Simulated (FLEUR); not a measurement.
# CeTe: parallel and opposed starts, part 2 of 3

Does CeTe prefer parallel or opposed moments?

FLEUR MaX-R8.1; PBE with U = 6 eV on Ce f; all-electron FLAPW, Dirac cores, scalar-relativistic bands.

So far, largest spin moment in the muffin-tin sphere (μB): step 2 (start 1: ferro +) 1.02.

### Step 3. Start 2: antiferro q=(0,1/2,1/2) +-

Another pattern of signs weighs the neighbour shells otherwise.

The cell is doubled to 4 atoms to hold this order. The mesh is halved along the doubled vector, so that both cells sample the same points. The k list default-1 (kpts.xml, not shown) is a Γ-centred 6×3×6 mesh.

Contents of inp.xml:

```
<?xml version="1.0" encoding="UTF-8" standalone="no"?>
<fleurInput fleurInputVersion="0.39">
   <comment>
      CeTe
   </comment>
   <calculationSetup>
      <cutoffs Kmax="3.6" Gmax="10.8" GmaxXC="10.8" numbands="0"/>
      <scfLoop itmax="130" minDistance="0.0001" maxIterBroyd="15" imix="Anderson" alpha="0.05" precondParam="0.0" spinf="2.0" sdNocoIR="T"/>
      <coreElectrons ctail="T" frcor="F" kcrel="0" coretail_lmax="0"/>
      <xcFunctional name="pbe" relativisticCorrections="F"/>
      <magnetism jspins="2"/>
      <soc l_soc="F" theta="0.0" phi="0.0" spav="F"/>
      <expertModes spex="0" secvar="F"/>
      <geometryOptimization l_f="F" forcealpha="1.0" forcemix="BFGS" epsdisp="0.00001" epsforce="0.00001"/>
      <ldaU l_linMix="F" mixParam="0.05" spinf="1.0"/>
   </calculationSetup>
   <cell>
      <bzIntegration valenceElectrons="56.0" mode="hist" fermiSmearingEnergy="0.00110248">
         <kPointListSelection listName="default-1"/>
         <xi:include xmlns:xi="http://www.w3.org/2001/XInclude" href="kpts.xml"> </xi:include>
      </bzIntegration>
      <xi:include xmlns:xi="http://www.w3.org/2001/XInclude" href="sym.xml"> </xi:include>
      <bulkLattice scale="1.0">
         <bravaisMatrix>
            <row-1>    0.0000000000000000     5.9961009933557996     5.9961009933557996</row-1>
            <row-2>   11.9922019867115992     0.0000000000000000    11.9922019867115992</row-2>
            <row-3>   11.9922019867115992     5.9961009933557996     5.9961009933557996</row-3>
         </bravaisMatrix>
      </bulkLattice>
   </cell>
   <atomSpecies>
      <species name="Cerium (Ce1.000" element="Ce" atomicNumber="58">
         <mtSphere radius="2.8" gridPoints="925" logIncrement="0.014"/>
         <atomicCutoffs lmax="10" lnonsphr="8"/>
         <electronConfig flipSpins="F">
            <coreConfig>(1s1/2) (2s1/2) (2p1/2) (2p3/2) (3s1/2) (3p1/2) (3p3/2) (4s1/2) (3d3/2) (3d5/2) (4p1/2) (4p3/2) (4d3/2) (4d5/2)</coreConfig>
            <valenceConfig>(5s1/2) (5p1/2) (5p3/2) (6s1/2) (5d3/2) (5d5/2) (4f5/2) (4f7/2)</valenceConfig>
            <stateOccupation state="(5d3/2)" spinUp="0.2" spinDown="0.2"/>
            <stateOccupation state="(5d5/2)" spinUp="0.3" spinDown="0.3"/>
            <stateOccupation state="(4f5/2)" spinUp="0.4285714285714" spinDown="0.0"/>
            <stateOccupation state="(4f7/2)" spinUp="0.5714285714286" spinDown="0.0"/>
         </electronConfig>
         <energyParameters s="6" p="6" d="5" f="4"/>
         <ldaU l="3" U="6.0" J="0.0" l_amf="F"/>
         <lo type="SCLO" l="0" n="5" eDeriv="0"/>
         <lo type="SCLO" l="1" n="5" eDeriv="0"/>
      </species>
      <species name="Cerium (Ce-1.000" element="Ce" atomicNumber="58">
         <mtSphere radius="2.8" gridPoints="925" logIncrement="0.014"/>
         <atomicCutoffs lmax="10" lnonsphr="8"/>
         <electronConfig flipSpins="F">
            <coreConfig>(1s1/2) (2s1/2) (2p1/2) (2p3/2) (3s1/2) (3p1/2) (3p3/2) (4s1/2) (3d3/2) (3d5/2) (4p1/2) (4p3/2) (4d3/2) (4d5/2)</coreConfig>
            <valenceConfig>(5s1/2) (5p1/2) (5p3/2) (6s1/2) (5d3/2) (5d5/2) (4f5/2) (4f7/2)</valenceConfig>
            <stateOccupation state="(5d3/2)" spinUp="0.2" spinDown="0.2"/>
            <stateOccupation state="(5d5/2)" spinUp="0.3" spinDown="0.3"/>
            <stateOccupation state="(4f5/2)" spinUp="0.0" spinDown="0.4285714285714"/>
            <stateOccupation state="(4f7/2)" spinUp="0.0" spinDown="0.5714285714286"/>
         </electronConfig>
         <energyParameters s="6" p="6" d="5" f="4"/>
         <ldaU l="3" U="6.0" J="0.0" l_amf="F"/>
         <lo type="SCLO" l="0" n="5" eDeriv="0"/>
         <lo type="SCLO" l="1" n="5" eDeriv="0"/>
      </species>
      <species name="Tellurium (Te)" element="Te" atomicNumber="52">
         <mtSphere radius="2.8" gridPoints="925" logIncrement="0.014"/>
         <atomicCutoffs lmax="10" lnonsphr="8"/>
         <electronConfig flipSpins="F">
            <coreConfig>(1s1/2) (2s1/2) (2p1/2) (2p3/2) (3s1/2) (3p1/2) (3p3/2) (4s1/2) (3d3/2) (3d5/2) (4p1/2) (4p3/2)</coreConfig>
            <valenceConfig>(5s1/2) (4d3/2) (4d5/2) (5p1/2) (5p3/2)</valenceConfig>
            <stateOccupation state="(5p1/2)" spinUp="0.666667" spinDown="0.666667"/>
            <stateOccupation state="(5p3/2)" spinUp="1.333333" spinDown="1.333333"/>
         </electronConfig>
         <energyParameters s="5" p="5" d="5" f="4"/>
         <lo type="SCLO" l="2" n="4" eDeriv="0"/>
      </species>
   </atomSpecies>
   <atomGroups>
      <atomGroup species="Cerium (Ce1.000">
         <relPos label="                   1">.0000000000 .0000000000 .0000000000</relPos>
         <force calculate="T" relaxXYZ="TTT"/>
      </atomGroup>
      <atomGroup species="Cerium (Ce-1.000">
         <relPos label="                   2">.0000000000 1.000/2.000 .0000000000</relPos>
         <force calculate="T" relaxXYZ="TTT"/>
      </atomGroup>
      <atomGroup species="Tellurium (Te)">
         <relPos label="                   3">1.000/2.000 .0000000000 1.000/2.000</relPos>
         <force calculate="T" relaxXYZ="TTT"/>
      </atomGroup>
      <atomGroup species="Tellurium (Te)">
         <relPos label="                   4">1.000/2.000 1.000/2.000 1.000/2.000</relPos>
         <force calculate="T" relaxXYZ="TTT"/>
      </atomGroup>
   </atomGroups>
   <output dos="F" band="F" slice="F">
      <bandDOS minEnergy="-.5*Htr" maxEnergy="0.5*Htr" sigma="0.015" storeEVData="T"/>
      <plotting iplot="0" polar="F">
         <plot TwoD="T" vec1="  1.0  0.0  0.0" vec2="  0.0  1.0  0.0" vec3="  0.0  0.0  1.0" zero="  0.0  0.0  0.0" file="plot"/>
      </plotting>
      <moessbauerParams electricFieldGradient="F" isomerShift="F" coreHyperfine="F" valenceHyperfine="F"/>
   </output>
</fleurInput>
```

Contents of crystal.txt:

```
CeTe
&input film=F cartesian=F /
0.00000000000  3.17300000000  3.17300000000
6.34600000000  0.00000000000  6.34600000000
6.34600000000  3.17300000000  3.17300000000
1.8897261246
1.0 1.0 1.0

4
58 0.00000000000  0.00000000000  0.00000000000 : 1.000
58 0.00000000000  0.50000000000  0.00000000000 : -1.000
52 0.50000000000  0.00000000000  0.50000000000
52 0.50000000000  0.50000000000  0.50000000000

&kpt div1=6 div2=3 div3=6 gamma=T /
```

Launch:

```sh
> OMP_NUM_THREADS=1 inpgen -f crystal.txt > inpgen.log  # inp.xml is then edited as shown
> OMP_NUM_THREADS=1 mpirun -n 4 fleur_MPI > fleur.log
```

What it wrote:

```text
[banner, memory and clock lines left out]
Welcome to FLEUR        (www.flapw.de)
      MaX-Release 8.1          (www.max-centre.eu)

 ========== k-point set info ==========
 Selected k-point list: default-1
 k-point list type: mesh
 0 x 0 x 0
 Number of k points: 36

 ------------Calculation Setup---------------------------
 Number of PE/node        :            4
 Number of OMP-threads    :            1
 k-points in parallel     :            4
 pe's per k-point         :            1
 No of k-point loops      :            9
 Eigenvalue solver        :       lapack
 Number of basis functions:          734
 Approximate size of matrices (H+S) per k-point:         0.008 GB
 Iteration:     1   Distance:      16.12007009 me/bohr^3
 Iteration:     2   Distance:      15.31265150 me/bohr^3
 Iteration:     3   Distance:       0.77644129 me/bohr^3
 Iteration:     4   Distance:       0.38380541 me/bohr^3
 Iteration:     5   Distance:       0.31354931 me/bohr^3
 Iteration:     6   Distance:       0.07926361 me/bohr^3
 Iteration:     7   Distance:       0.07168118 me/bohr^3
 Iteration:     8   Distance:       0.02325461 me/bohr^3
 Iteration:     9   Distance:       0.00792028 me/bohr^3
 Iteration:    10   Distance:       0.00716360 me/bohr^3
 Iteration:    11   Distance:       0.00255211 me/bohr^3
 Iteration:    12   Distance:       0.00107677 me/bohr^3
 Iteration:    13   Distance:       0.00041386 me/bohr^3
 Iteration:    14   Distance:       0.00009072 me/bohr^3

 ********************************************************************
 Run finished successfully
 Stop message:
   all done
 ********************************************************************

--- out.xml (last complete iteration) ---
<iteration numberForCurrentRun="   14" overallNumber="   14">
         [... left out ...]
         <bandgap value="0.0000000000" units="eV"/>
         <sumValenceSingleParticleEnergies value="-24.6161080045" units="Htr"/>
         <FermiEnergy value="0.3612869130" units="Htr"/>
         <valenceDensity>
            <mtCharges spin="1">
               <mtCharge atomType="1" total="5.3508940" s="1.0248073" p="2.8640964" d="0.4346856" f="1.0250577"/>
               <mtCharge atomType="2" total="4.3137293" s="1.0231692" p="2.8589479" d="0.3899247" f="0.0393396"/>
               <mtCharge atomType="3" total="7.3768260" s="0.8110707" p="1.5194086" d="5.0381085" f="0.0063976"/>
               <mtCharge atomType="4" total="7.3764144" s="0.8106633" p="1.5172808" d="5.0400214" f="0.0065752"/>
            </mtCharges>
            <mtCharges spin="2">
               <mtCharge atomType="1" total="4.3137293" s="1.0231692" p="2.8589479" d="0.3899247" f="0.0393396"/>
               <mtCharge atomType="2" total="5.3508940" s="1.0248073" p="2.8640964" d="0.4346856" f="1.0250577"/>
               <mtCharge atomType="3" total="7.3764144" s="0.8106633" p="1.5172808" d="5.0400214" f="0.0065752"/>
               <mtCharge atomType="4" total="7.3768260" s="0.8110707" p="1.5194086" d="5.0381085" f="0.0063976"/>
            </mtCharges>
            <spinDependentCharge spin="1" total="28.0000000" interstitial="3.5821363" mtSpheres="24.4178637"/>
            <spinDependentCharge spin="2" total="28.0000000" interstitial="3.5821363" mtSpheres="24.4178637"/>
            <totalCharge value="56.0000000000"/>
         </valenceDensity>
         [... left out ...]
         <magneticMomentsInMTSpheres units="muBohr">
            <globalMagMoment atomType="1" vec="0.00000   0.00000   1.03717"/>
            <localMagMoment atomType="1" vec="0.00000   0.00000   1.03717"/>
            <globalMagMoment atomType="2" vec="0.00000   0.00000  -1.03717"/>
            <localMagMoment atomType="2" vec="0.00000   0.00000  -1.03717"/>
            <globalMagMoment atomType="3" vec="0.00000   0.00000   0.00041"/>
            <localMagMoment atomType="3" vec="0.00000   0.00000   0.00041"/>
            <globalMagMoment atomType="4" vec="0.00000   0.00000  -0.00041"/>
            <localMagMoment atomType="4" vec="0.00000   0.00000  -0.00041"/>
         </magneticMomentsInMTSpheres>
         [... left out ...]
         <totalEnergy value="   -31324.7235617640" units="Htr">
            <sumOfEigenvalues value="   -19186.2452406382">
               <coreElectrons value="-19161.6291326337"/>
               <valenceElectrons value="-24.6161080045"/>
            </sumOfEigenvalues>
            <densityCoulombPotentialIntegral value="-51576.2978151925"/>
            <densityEffectivePotentialIntegral value="-52585.9024627542"/>
            <chargeDenXCDenIntegral value="-773.1862046481"/>
            <FockExchangeEnergyValence value="0.0000000000"/>
            <FockExchangeEnergyCore value="0.0000000000"/>
         [... left out ...]
            <dftUCorrection value="-0.2113954444"/>
            <tkbTimesEntropy value="0.0001535877"/>
            <freeEnergy value="-31324.7237153517"/>
            <extrapolationTo0K value="-31324.7236385578"/>
         </totalEnergy>
         [... left out ...]
         <ldaUDensityMatrixConvergence>
            <distance spin="1" distance="0.000002"/>
            <distance spin="2" distance="0.000002"/>
         </ldaUDensityMatrixConvergence>
         <densityConvergence units="me/bohr^3">
            <chargeDensity spin="1" distance="0.0000611600"/>
            <chargeDensity spin="2" distance="0.0000611600"/>
            <overallChargeDensity distance="0.0000907160"/>
            <spinDensity distance="0.0000820536"/>
         </densityConvergence>
      </iteration>
```

Run time: 71 s. Hardware: 4 MPI ranks of Intel Xeon Platinum 8488C (Sapphire Rapids), shared host; peak memory 0.54 GiB; 4.7 min of CPU time.

Spin moment in the muffin-tin sphere by atom:

```
atom  spin moment in the muffin-tin sphere (μB)
 Ce1                                       1.04
 Ce2                                      -1.04
 Te3                                       0.00
 Te4                                       0.00
```

Numbers from this step:

```
free energy                                                       : -852389.1561 eV
program's band gap on this mesh (in a metal only a level spacing) : 0 eV
magnetization                                                     : 0 μB
final state                                                       : antiferromagnetic
```

It lies 1.81 meV a seeded atom under the first start, and its largest moment is 1.04 μB against 1.02 μB.

### Step 4. Start 3: antiferro q=(0,0,1/2) +-

An opposed order shows whether neighbours prefer unlike signs.

The cell is doubled to 4 atoms to hold this order. The mesh is halved along the doubled vector, so that both cells sample the same points. The k list default-1 (kpts.xml, not shown) is a Γ-centred 6×6×3 mesh.

inp.xml, as its differences from that of step 3:

```diff
@@ -25,4 +25,4 @@
             <row-1>    0.0000000000000000     5.9961009933557996     5.9961009933557996</row-1>
-            <row-2>   11.9922019867115992     0.0000000000000000    11.9922019867115992</row-2>
-            <row-3>   11.9922019867115992     5.9961009933557996     5.9961009933557996</row-3>
+            <row-2>    5.9961009933557996     0.0000000000000000     5.9961009933557996</row-2>
+            <row-3>   11.9922019867115992    11.9922019867115992     0.0000000000000000</row-3>
          </bravaisMatrix>
@@ -82,3 +82,3 @@
       <atomGroup species="Cerium (Ce-1.000">
-         <relPos label="                   2">.0000000000 1.000/2.000 .0000000000</relPos>
+         <relPos label="                   2">.0000000000 .0000000000 1.000/2.000</relPos>
          <force calculate="T" relaxXYZ="TTT"/>
@@ -86,7 +86,4 @@
       <atomGroup species="Tellurium (Te)">
-         <relPos label="                   3">1.000/2.000 .0000000000 1.000/2.000</relPos>
-         <force calculate="T" relaxXYZ="TTT"/>
-      </atomGroup>
-      <atomGroup species="Tellurium (Te)">
-         <relPos label="                   4">1.000/2.000 1.000/2.000 1.000/2.000</relPos>
+         <relPos label="                   3">1.000/2.000 1.000/2.000 1.000/4.000</relPos>
+         <relPos label="                   4">1.000/2.000 1.000/2.000 -1.000/4.000</relPos>
          <force calculate="T" relaxXYZ="TTT"/>
```

Contents of crystal.txt:

```
CeTe
&input film=F cartesian=F /
0.00000000000  3.17300000000  3.17300000000
3.17300000000  0.00000000000  3.17300000000
6.34600000000  6.34600000000  0.00000000000
1.8897261246
1.0 1.0 1.0

4
58 0.00000000000  0.00000000000  0.00000000000 : 1.000
58 0.00000000000  0.00000000000  0.50000000000 : -1.000
52 0.50000000000  0.50000000000  0.25000000000
52 0.50000000000  0.50000000000  0.75000000000

&kpt div1=6 div2=6 div3=3 gamma=T /
```

What it wrote:

```text
[banner, memory and clock lines left out]
Welcome to FLEUR        (www.flapw.de)
      MaX-Release 8.1          (www.max-centre.eu)

 ========== k-point set info ==========
 Selected k-point list: default-1
 k-point list type: mesh
 0 x 0 x 0
 Number of k points: 36

 [... set-up left out ...]
 Iteration:     1   Distance:      16.12053417 me/bohr^3
 Iteration:     2   Distance:      15.31308937 me/bohr^3
 Iteration:     3   Distance:       0.77695975 me/bohr^3
 Iteration:     4   Distance:       0.38513223 me/bohr^3
 Iteration:     5   Distance:       0.31345964 me/bohr^3
[...]
[... left out ...]
            <freeEnergy value="-31324.7237945964"/>
            <extrapolationTo0K value="-31324.7237173501"/>
         </totalEnergy>
         [... left out ...]
         <ldaUDensityMatrixConvergence>
            <distance spin="1" distance="0.000003"/>
            <distance spin="2" distance="0.000003"/>
         </ldaUDensityMatrixConvergence>
         <densityConvergence units="me/bohr^3">
            <chargeDensity spin="1" distance="0.0000479731"/>
            <chargeDensity spin="2" distance="0.0000478437"/>
            <overallChargeDensity distance="0.0000675024"/>
            <spinDensity distance="0.0000680023"/>
         </densityConvergence>
      </iteration>
```

Wall time 1.8 min (4 MPI ranks); peak memory 0.56 GiB; 7.1 min of CPU time.

Spin moment in the muffin-tin sphere by atom:

```
atom  spin moment in the muffin-tin sphere (μB)
 Ce1                                       1.05
 Ce2                                      -1.05
 Te3                                       0.00
 Te4                                       0.00
```

Read from the output:

```
free energy                                                       : -852389.1582 eV
program's band gap on this mesh (in a metal only a level spacing) : 2.44e-7 eV
magnetization                                                     : 0 μB
final state                                                       : antiferromagnetic
```

It lies 2.89 meV a seeded atom under the first start, and its largest moment is 1.05 μB against 1.02 μB.

[end of part 2 of 3]

[Logs and program files are shortened in this print: banners, set-up blocks, solver, clock and traceback lines can be left out without a mark of their own.]

[Logs are printed without paths, hosts, clocks, repeated set-up lines and the standing remarks that a program may print on its own settings, such as how far it seeks lower states.]

[Hosts, paths, dates, database ids (printed as entryN), source tags and the programs' standing remarks are cut or masked in the printed files.]

[Where a cell is said to come from a database of computed structures, the database is the Materials Project.]
